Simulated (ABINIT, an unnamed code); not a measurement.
# Pt (Fm-3m): phonons and their coupling to the electrons

Aim: phonons of metallic Pt (Fm-3m) and how strongly they couple to the electrons.

Main program and level: ABINIT 10.8.3; DFT PBE, scalar-relativistic, plane waves, PseudoDojo norm-conserving pseudopotentials.

Report form: the programs' logs are mostly left out.

### Step 1. The starting structure

It takes space group Fm-3m (No. 225, cubic). Conventional cell: a = 3.922 Å, b = 3.922 Å, c = 3.922 Å, α = 90.00°, β = 90.00°, γ = 90.00°. Pt has 12 Pt at 2.77 Å nearest.

### Step 2. A probe with smearing

A first run with smearing and empty bands tells whether the crystal has a gap, which decides between fixed occupations and smearing later on.

Contents of probe.abi:

```
# ground state
tolvrs 1.0d-08
prtden 1
prtwf 1

# basis, mesh and filling
ecut 38.0
ngkpt 8 8 8
nshiftk 1
shiftk 0.0 0.0 0.0
istwfk *1
occopt 7
tsmear 0.005
nband 15
nstep 100
diemac 9.0
prtebands 0
prtgsr 0

# cell and atoms
acell 5.240458805 5.240458805 5.240458805
rprim 
    0.0 0.7071067812 0.7071067812
    0.7071067812 0.0 0.7071067812
    0.7071067812 0.7071067812 0.0
ntypat 1
znucl 78
natom 1
typat 1
xred 
    0.0 0.0 0.0
pp_dirpath "./pseudo"
pseudos "Pt.upf"
```

Launch:

```bash
$ OMP_NUM_THREADS=1 mpirun -n 8 abinit probe.abi > probe.log
```

Wall time 3.7 s (8 MPI ranks of Intel Xeon 6975P-C (Granite Rapids), shared host); 28 s of CPU time.

This step gave:

| Quantity | Value |
| --- | --- |
| volume per atom | 15.08 Å³ |
| pressure | 8.086 GPa |
| gap on the k-mesh | 0 eV |

No gap opens on this mesh, so smearing is kept; the printed pressure holds the stress of the finite basis too.

### Step 3. Relaxing the cell and atoms

The harmonic expansion needs vanishing forces, and a free crystal bears no stress, so cell and atoms are brought to rest. Stress is more sensitive to the basis than forces are: the last 3 Ha under the cutoff are smoothed with ecutsm, and the cutoff is raised above that of the later runs.

Contents of relax.abi:

```
# relaxation
ionmov 2
optcell 2
dilatmx 1.08
ntime 40
tolmxf 1.0d-05
tolvrs 1.0d-14
prtwf 0
prtden 0
chksymtnons 0

# basis, mesh and filling
ecut 47.0
ecutsm 3.0
ngkpt 12 12 12
nshiftk 1
shiftk 0.0 0.0 0.0
istwfk *1
occopt 7
tsmear 0.01
nband 15
nstep 100
diemac 1000000.0
prtebands 0
prtgsr 0

# cell and atoms
acell 5.240458805 5.240458805 5.240458805
rprim 
    0.0 0.7071067812 0.7071067812
    0.7071067812 0.0 0.7071067812
    0.7071067812 0.7071067812 0.0
ntypat 1
znucl 78
natom 1
typat 1
xred 
    0.0 0.0 0.0
pp_dirpath "./pseudo"
pseudos "Pt.upf"
```

Launch:

```bash
$ OMP_NUM_THREADS=1 mpirun -n 8 abinit relax.abi > relax.log
```

Wall time 34 s (8 MPI ranks); 4.5 min of CPU time.

The steps of the relaxation:

```
step  energy less that of the first step (eV)  largest force (eV/Å)  volume (Å³)
   1                                   0.0000                0.0000        15.08
   2                                  -0.0162                0.0000        15.54
   3                                  -0.0166                0.0000        15.63
   4                                  -0.0166                0.0000        15.64
```

```
conventional cell, symmetrised  before  after  change
                         a (Å)   3.922  3.970  +1.2 %
                         b (Å)   3.922  3.970  +1.2 %
                         c (Å)   3.922  3.970  +1.2 %
              volume (Å³/atom)   15.08  15.64  +3.7 %
```

The relaxed structure:

```xyz
1
Lattice="0.0000 1.9848 1.9848 1.9848 0.0000 1.9848 1.9848 1.9848 0.0000" Properties=species:S:1:pos:R:3 pbc="T T T"
Pt    0.0000    0.0000    0.0000
```

Numbers from this step:

```
volume per atom : 15.64 Å³
pressure        : 0.001171 GPa
```

The volume changes by +3.7 % in this run and stands +3.7 % from the first cell.

### Step 4. Self-consistent run for the response

The response is built on these wavefunctions, so the potential is converged far more tightly than an energy would need. Smearing stays on, as the first look found no gap above 0.3 eV.

Contents of gs.abi:

```
# ground state
tolvrs 1.0d-16
prtden 1
prtwf 1

# basis, mesh and filling
ecut 38.0
ngkpt 12 12 12
nshiftk 1
shiftk 0.0 0.0 0.0
istwfk *1
occopt 7
tsmear 0.01
nband 15
nstep 100
diemac 1000000.0
prtebands 0
prtgsr 0

# cell and atoms
acell 5.304318594 5.304318594 5.304318594
rprim 
    0.0 0.7071067812 0.7071067812
    0.7071067812 0.0 0.7071067812
    0.7071067812 0.7071067812 0.0
ntypat 1
znucl 78
natom 1
typat 1
xred 
    0.0 0.0 0.0
pp_dirpath "./pseudo"
pseudos "Pt.upf"
```

Launch:

```bash
$ OMP_NUM_THREADS=1 mpirun -n 8 abinit gs.abi > gs.log
```

Wall time 7.9 s (8 MPI ranks); 62 s of CPU time.

Read from the output:

```
pressure : -0.7809 GPa
```

The cell stands at -0.78 GPa: the relaxation ran with a smoothed and higher cutoff, and the difference is a stress of the finite basis.

### Step 5. Zone-centre response

At q = 0 one unit cell holds all displacements. The response is solved for single atoms along the cell's directions, and symmetry skips those that follow from others. The crystal is treated as a metal, which screens a static field, so no field response is asked.

Contents of dfpt_gamma.abi:

```

# common to the responses
getwfk_filepath "gso_WFK"
kptopt 2
nqpt 1
qpt 0.0 0.0 0.0
asr 0
chneut 0

# displacements
rfphon 1
rfatpol 1 1
rfdir 1 1 1
tolvrs 1.0d-10
prtwf 0
prtpot 1

# basis, mesh and filling
ecut 38.0
ngkpt 12 12 12
nshiftk 1
shiftk 0.0 0.0 0.0
istwfk *1
occopt 7
tsmear 0.01
nband 15
nstep 100
diemac 1000000.0
prtebands 0
prtgsr 0

# cell and atoms
acell 5.304318594 5.304318594 5.304318594
rprim 
    0.0 0.7071067812 0.7071067812
    0.7071067812 0.0 0.7071067812
    0.7071067812 0.7071067812 0.0
ntypat 1
znucl 78
natom 1
typat 1
xred 
    0.0 0.0 0.0
pp_dirpath "./pseudo"
pseudos "Pt.upf"
```

Launch:

```bash
$ OMP_NUM_THREADS=1 mpirun -n 8 abinit dfpt_gamma.abi > dfpt_gamma.log
```

The job ended after 24 s (8 MPI ranks; 3.2 min of CPU time).

With one atom there are acoustic modes alone, which should vanish; they come out at 1.94 cm⁻¹ in size, the error that the sum rule removes later.

### Step 6. Linear response on the mesh

Linear response treats each wavevector of the 4×4×4 mesh in the unit cell; the first-order potentials are kept for the electron-phonon matrix elements.

Contents of dfpt_q.abi:

```
ndtset 7

# wavevectors
qpt1 0.25 0.0 0.0
qpt2 0.5 0.0 0.0
qpt3 0.25 0.25 0.0
qpt4 0.5 0.25 0.0
qpt5 -0.25 0.25 0.0
qpt6 0.5 0.5 0.0
qpt7 -0.25 0.5 0.25

# displacements
getwfk_filepath "gso_WFK"
getwfq_filepath "gso_WFK"
kptopt 3
nqpt 1
rfphon 1
rfatpol 1 1
rfdir 1 1 1
tolvrs 1.0d-10
prtwf 0
prtpot 1

# basis, mesh and filling
ecut 38.0
ngkpt 12 12 12
nshiftk 1
shiftk 0.0 0.0 0.0
istwfk *1
occopt 7
tsmear 0.01
nband 15
nstep 100
diemac 1000000.0
prtebands 0
prtgsr 0

# cell and atoms
acell 5.304318594 5.304318594 5.304318594
rprim 
    0.0 0.7071067812 0.7071067812
    0.7071067812 0.0 0.7071067812
    0.7071067812 0.7071067812 0.0
ntypat 1
znucl 78
natom 1
typat 1
xred 
    0.0 0.0 0.0
pp_dirpath "./pseudo"
pseudos "Pt.upf"
```

Launch:

```bash
$ OMP_NUM_THREADS=1 mpirun -n 8 abinit dfpt_q.abi > dfpt_q.log
```

It took 27 min on 8 MPI ranks; 3.7 h of CPU time.

This step gave:

```yaml
lowest_mode_on_the_q_mesh_acoustic_ones_at_the_zone_centre_apart: 51.59 cm⁻¹
```

Frequencies (cm⁻¹) before the sum rule at the irreducible wavevectors but Γ, which is solved apart; negative means imaginary. Frequencies by wavevector:

```
 q (fractions)  star  mode 1  mode 2  mode 3
      0.25 0 0     8   51.59   51.59   126.7
       0.5 0 0     4   87.43   87.43   184.3
   0.25 0.25 0     6   74.38   74.38   130.3
    0.5 0.25 0    24   101.3   107.9   167.2
  -0.25 0.25 0    12    72.6   107.2   157.3
     0.5 0.5 0     3   120.1   120.1   178.7
-0.25 0.5 0.25     6   102.7   144.5   144.5
```

### Step 7. Dispersion

anaddb transforms the dynamical matrices to force constants and back along the path; points of the mesh come back as solved, but for the sum rule and, in polar crystals, the LO-TO term at Γ; the rest is interpolation.

Contents of anaddb.abi:

```
ddb_filepath "all_DDB"
output_file "anaddb.abo"
outdata_prefix "anaddb"
ifcflag 1
ngqpt 4 4 4
nqshft 1
q1shft 0.0 0.0 0.0
asr 1
chneut 0
dipdip 0
dipquad 0
quadquad 0
enunit 0
eivec 0
nph1l 62
qph1l 
    0.0 0.0 0.0 1.0
    0.05 0.0 0.05 1.0
    0.1 0.0 0.1 1.0
    0.15 0.0 0.15 1.0
    0.2 0.0 0.2 1.0
    0.25 0.0 0.25 1.0
    0.3 0.0 0.3 1.0
    0.35 0.0 0.35 1.0
    0.4 0.0 0.4 1.0
    0.45 0.0 0.45 1.0
    0.5 0.0 0.5 1.0
    0.5125 0.025 0.5125 1.0
    0.525 0.05 0.525 1.0
    0.5375 0.075 0.5375 1.0
    0.55 0.1 0.55 1.0
    0.5625 0.125 0.5625 1.0
    0.575 0.15 0.575 1.0
    0.5875 0.175 0.5875 1.0
    0.6 0.2 0.6 1.0
    0.6125 0.225 0.6125 1.0
    0.625 0.25 0.625 1.0
    0.375 0.375 0.75 1.0
    0.3375 0.3375 0.675 1.0
    0.3 0.3 0.6 1.0
    0.2625 0.2625 0.525 1.0
    0.225 0.225 0.45 1.0
    0.1875 0.1875 0.375 1.0
    0.15 0.15 0.3 1.0
    0.1125 0.1125 0.225 1.0
    0.075 0.075 0.15 1.0
    0.0375 0.0375 0.075 1.0
    0.0 0.0 0.0 1.0
    0.05 0.05 0.05 1.0
    0.1 0.1 0.1 1.0
    0.15 0.15 0.15 1.0
    0.2 0.2 0.2 1.0
    0.25 0.25 0.25 1.0
    0.3 0.3 0.3 1.0
    0.35 0.35 0.35 1.0
    0.4 0.4 0.4 1.0
    0.45 0.45 0.45 1.0
    0.5 0.5 0.5 1.0
    0.5 0.475 0.525 1.0
    0.5 0.45 0.55 1.0
    0.5 0.425 0.575 1.0
    0.5 0.4 0.6 1.0
    0.5 0.375 0.625 1.0
    0.5 0.35 0.65 1.0
    0.5 0.325 0.675 1.0
    0.5 0.3 0.7 1.0
    0.5 0.275 0.725 1.0
    0.5 0.25 0.75 1.0
    0.5 0.225 0.725 1.0
    0.5 0.2 0.7 1.0
    0.5 0.175 0.675 1.0
    0.5 0.15 0.65 1.0
    0.5 0.125 0.625 1.0
    0.5 0.1 0.6 1.0
    0.5 0.075 0.575 1.0
    0.5 0.05 0.55 1.0
    0.5 0.025 0.525 1.0
    0.5 0.0 0.5 1.0
```

Contents of mrgddb.in:

```
all_DDB
merged
8
dfpt_gammao_DDB
dfpt_qo_DS1_DDB
dfpt_qo_DS2_DDB
dfpt_qo_DS3_DDB
dfpt_qo_DS4_DDB
dfpt_qo_DS5_DDB
dfpt_qo_DS6_DDB
dfpt_qo_DS7_DDB
```

Launch:

```bash
$ mrgddb < mrgddb.in > mrgddb.log
$ OMP_NUM_THREADS=1 anaddb anaddb.abi > anaddb.log
```

The job ended after 0.64 s (1 thread).

Read from the output:

```yaml
lowest_frequency_on_the_path: 0 cm⁻¹
```

Anaddb. Phonon branches along the path, in cm⁻¹:

```
    point  branch 1  branch 2  branch 3
        Γ         0         0         0
  halfway        74        74       130
        X       120       120       179
  halfway       117       122       173
        U       107       133       157
jump to K       107       133       157
  halfway        52        78       142
        Γ         0         0         0
  halfway        52        52       127
        L        88        88       184
  halfway        93       114       168
        W       103       144       144
  halfway       112       126       168
        X       120       120       179
```

All branches are real along the path.

### Step 8. Density of states

Sums over the zone need many more wavevectors than were solved, so the interpolation is sampled on a dense mesh.

Contents of anaddb.abi:

```
ddb_filepath "all_DDB"
output_file "anaddb.abo"
outdata_prefix "anaddb"
ifcflag 1
ngqpt 4 4 4
nqshft 1
q1shft 0.0 0.0 0.0
asr 1
chneut 0
dipdip 0
dipquad 0
quadquad 0
prtdos 2
ng2qpt 20 20 20
dosdeltae 4.5563e-06
ntemper 11
temperinc 100.0
tempermin 0.0
```

Launch:

```bash
$ OMP_NUM_THREADS=1 anaddb anaddb.abi > anaddb.log
```

Elapsed: 0.72 s, on 1 thread.

This step gave:

```
share of modes beyond 3i cm⁻¹ on the dense interpolated mesh : 0
zero-point energy per atom                                   : 21 meV
heat capacity at 300 K                                       : 24.28 J/(mol atoms K)
vibrational entropy at 300 K                                 : 42.30 J/(mol atoms K)
```

Tetrahedra. The phonon density of states by wavenumber; read off at these points:

```
wavenumber (cm⁻¹)  phonon density of states (1/cm⁻¹/cell)
              0.0                                       0
             10.0                                  4.1e-4
             20.0                                 0.00186
             30.0                                 0.00342
             40.0                                 0.00555
             50.0                                 0.00789
             60.0                                  0.0109
             70.0                                  0.0152
             80.0                                  0.0223
             88.0                                  0.0409
             90.0                                  0.0400
            100.0                                  0.0381
            110.0                                  0.0260
            120.0                                  0.0223
            130.0                                  0.0163
            140.0                                 0.00802
            150.0                                  0.0158
            160.0                                  0.0391
            165.0                                  0.0431
            170.0                                  0.0230
            180.0                                 0.00493
            190.0                                       0
```

Harmonic thermodynamic functions per atom, summed over the density of states scaled to three modes an atom; melting is ignored. Thermodynamic functions:

```
T (K)  F_vib (meV/atom)  S (J/mol-atom/K)  C_V (J/mol-atom/K)
    0                21                 0                   0
   50             20.01             6.172               11.64
  100             13.83             17.34               19.87
  200            -12.74             32.59               23.49
  300            -51.86              42.3               24.28
  400            -99.51             49.33               24.57
  500            -153.6             54.82                24.7
  600            -212.8             59.34               24.77
  700            -276.3             63.16               24.82
  800            -343.6             66.47               24.85
  900              -414              69.4               24.87
 1000            -487.3             72.02               24.88
```

At 300 K the heat capacity has reached 97 % of the Dulong-Petit value.

### Step 9. Levels on a dense mesh

The coupling is a sum over pairs of states at the Fermi level and needs a much denser mesh than the density does.

Contents of nscf.abi:

```
# bands on a dense mesh
iscf -2
getden_filepath "gso_DEN"
tolwfr 1.0d-16
nbdbuf 2
prtwf 1

# basis, mesh and filling
ecut 38.0
ngkpt 24 24 24
nshiftk 1
shiftk 0.0 0.0 0.0
istwfk *1
occopt 7
tsmear 0.01
nband 15
nstep 100
diemac 1000000.0
prtebands 0
prtgsr 0

# cell and atoms
acell 5.304318594 5.304318594 5.304318594
rprim 
    0.0 0.7071067812 0.7071067812
    0.7071067812 0.0 0.7071067812
    0.7071067812 0.7071067812 0.0
ntypat 1
znucl 78
natom 1
typat 1
xred 
    0.0 0.0 0.0
pp_dirpath "./pseudo"
pseudos "Pt.upf"
```

Launch:

```bash
$ OMP_NUM_THREADS=1 mpirun -n 8 abinit nscf.abi > nscf.log
```

Elapsed: 22 s, on 8 MPI ranks; 2.9 min of CPU time.

### Step 10. Coupling on the Fermi surface

The double-delta sum over the Fermi surface is done by tetrahedra, which need no width.

Contents of eph.abi:

```
# electron-phonon driver
optdriver 7
eph_task 1
getwfk_filepath "nscfo_WFK"
getddb_filepath "all_DDB"
getdvdb_filepath "all_DVDB"
ddb_ngqpt 4 4 4
eph_intmeth 2
eph_fsewin 0.15
symdynmat 0
dipdip 0
dipquad 0
quadquad 0
ph_ngqpt 12 12 12
ph_nqshift 1
ph_qshift 0.0 0.0 0.0
ph_intmeth 1
ph_smear 3.0 meV
ph_ndivsm 8
ph_nqpath 3
ph_qpath 
    0.0 0.0 0.0
    0.5 0.0 0.5
    0.625 0.25 0.625
prtphdos 0

# basis, mesh and filling
ecut 38.0
ngkpt 24 24 24
nshiftk 1
shiftk 0.0 0.0 0.0
istwfk *1
occopt 7
tsmear 0.01
nband 15
nstep 100
diemac 1000000.0
prtebands 0
prtgsr 0

# cell and atoms
acell 5.304318594 5.304318594 5.304318594
rprim 
    0.0 0.7071067812 0.7071067812
    0.7071067812 0.0 0.7071067812
    0.7071067812 0.7071067812 0.0
ntypat 1
znucl 78
natom 1
typat 1
xred 
    0.0 0.0 0.0
pp_dirpath "./pseudo"
pseudos "Pt.upf"
```

Launch:

```bash
$ mrgdv merge all_DVDB dfpt_gammao_POT1 dfpt_qo_DS1_POT1 dfpt_qo_DS1_POT2 dfpt_qo_DS2_POT1 dfpt_qo_DS2_POT2 dfpt_qo_DS3_POT1 dfpt_qo_DS4_POT1 dfpt_qo_DS4_POT2 dfpt_qo_DS4_POT3 dfpt_qo_DS5_POT1 dfpt_qo_DS5_POT3 dfpt_qo_DS6_POT1 dfpt_qo_DS7_POT1 dfpt_qo_DS7_POT2
$ OMP_NUM_THREADS=1 mpirun -n 8 abinit eph.abi > eph.log
```

Wall time 88 s (8 MPI ranks); 12 min of CPU time.

This step gave:

```
electron-phonon coupling constant                   : 0.5378
density of states at the Fermi level                : 2.332 states/eV/cell
logarithmic mean frequency weighted by the coupling : 139.8 K
```

Couplings of single modes at the solved wavevectors; frequencies and widths converted from Hartree. Mode couplings:

```
 q (fractions)  mode  frequency (cm⁻¹)  lambda  linewidth (GHz)
      0.25 0 0     1              51.6  0.2973            21.57
      0.25 0 0     2              51.6  0.3021            21.92
      0.25 0 0     3             126.7  0.1559            68.18
       0.5 0 0     1              87.5  0.1615            33.64
       0.5 0 0     2              87.5  0.1619            33.72
       0.5 0 0     3             184.3  0.0485            44.86
   0.25 0.25 0     1              74.4  0.1161             17.5
   0.25 0.25 0     2              74.4  0.1162            17.52
   0.25 0.25 0     3             130.3  0.1801            83.32
    0.5 0.25 0     1             101.3  0.1044            29.17
    0.5 0.25 0     2             107.9  0.2074            65.78
    0.5 0.25 0     3             167.2  0.0445            33.88
  -0.25 0.25 0     1              72.6  0.4128            59.29
  -0.25 0.25 0     2             107.2  0.1989             62.2
  -0.25 0.25 0     3             157.3  0.0984            66.33
     0.5 0.5 0     1             120.1  0.3196            125.5
     0.5 0.5 0     2             120.1  0.3209              126
     0.5 0.5 0     3             178.7  0.7181            624.7
-0.25 0.5 0.25     1             102.7  0.3946            113.4
-0.25 0.5 0.25     2             144.5  0.0747             42.5
-0.25 0.5 0.25     3             144.5  0.0748            42.51
```

ω_log is not in the output file: it is worked out here from the mode couplings with the weights of the stars. The run also writes an interpolated α²F; it is smeared by 3 meV, which distorts soft spectra, and is not used here.

λ sums to 0.54 on the q mesh, where the acoustic modes at Γ count as zero; the strongest single coupling, 0.72, is that of mode 3 at q = (0.5 0.5 0) (the Gaussian sums give totals of 0.35 and 0.27), a spike that the Gaussian sums don't show.

### Step 11. Electron-phonon sums

The same sum with Gaussians of 0.14 eV shows how far λ hangs on the way of summing.

Changes to eph.abi since step 10:

```diff
@@ -7,3 +7,4 @@
 ddb_ngqpt 4 4 4
-eph_intmeth 2
+eph_intmeth 1
+eph_fsmear 0.005
 eph_fsewin 0.15
```

Launch:

```bash
$ OMP_NUM_THREADS=1 mpirun -n 8 abinit eph.abi > eph.log
```

It took 2.4 min on 8 MPI ranks.

Numbers from this step:

- electron-phonon coupling constant: 0.3509
- logarithmic mean frequency weighted by the coupling: 132.7 K

Couplings of single modes at the solved wavevectors; frequencies and widths converted from Hartree. Mode couplings:

```
 q (fractions)  mode  frequency (cm⁻¹)  lambda  linewidth (GHz)
      0.25 0 0     1              51.6  0.2105            15.28
      0.25 0 0     2              51.6  0.2105            15.28
      0.25 0 0     3             126.7  0.0715            31.24
       0.5 0 0     1              87.5   0.102            21.25
       0.5 0 0     2              87.5   0.102            21.25
       0.5 0 0     3             184.3  0.0264            24.45
   0.25 0.25 0     1              74.4  0.1182            17.82
   0.25 0.25 0     2              74.4  0.1182            17.82
   0.25 0.25 0     3             130.3  0.0949            43.91
    0.5 0.25 0     1             101.3  0.0909             25.4
    0.5 0.25 0     2             107.9  0.1713            54.32
    0.5 0.25 0     3             167.2  0.0341            25.99
  -0.25 0.25 0     1              72.6  0.2844            40.84
  -0.25 0.25 0     2             107.2   0.138            43.17
  -0.25 0.25 0     3             157.3  0.0569            38.33
     0.5 0.5 0     1             120.1  0.1055            41.41
     0.5 0.5 0     2             120.1  0.1055            41.41
     0.5 0.5 0     3             178.7  0.0469            40.76
-0.25 0.5 0.25     1             102.7  0.2089               60
-0.25 0.5 0.25     2             144.5  0.0595            33.83
-0.25 0.5 0.25     3             144.5  0.0595            33.83
```

ω_log is not in the output file: it is worked out here from the mode couplings with the weights of the stars. The run also writes an interpolated α²F; it is smeared by 3 meV, which distorts soft spectra, and is not used here.

λ sums to 0.35 on the q mesh, where the acoustic modes at Γ count as zero, against 0.54 by tetrahedra; the strongest single coupling, 0.28, is that of mode 1 at q = (-0.25 0.25 0).

(Continued in part 2 of 2.)

[Host names and launcher messages were left out of these logs when they were recorded.]

[Logs are printed without paths, hosts, clocks, repeated set-up lines and the standing remarks that a program may print on its own settings, such as how far it seeks lower states.]

[Hosts, paths, dates, database ids (printed as entryN), source tags and the programs' standing remarks are cut or masked in the printed files.]
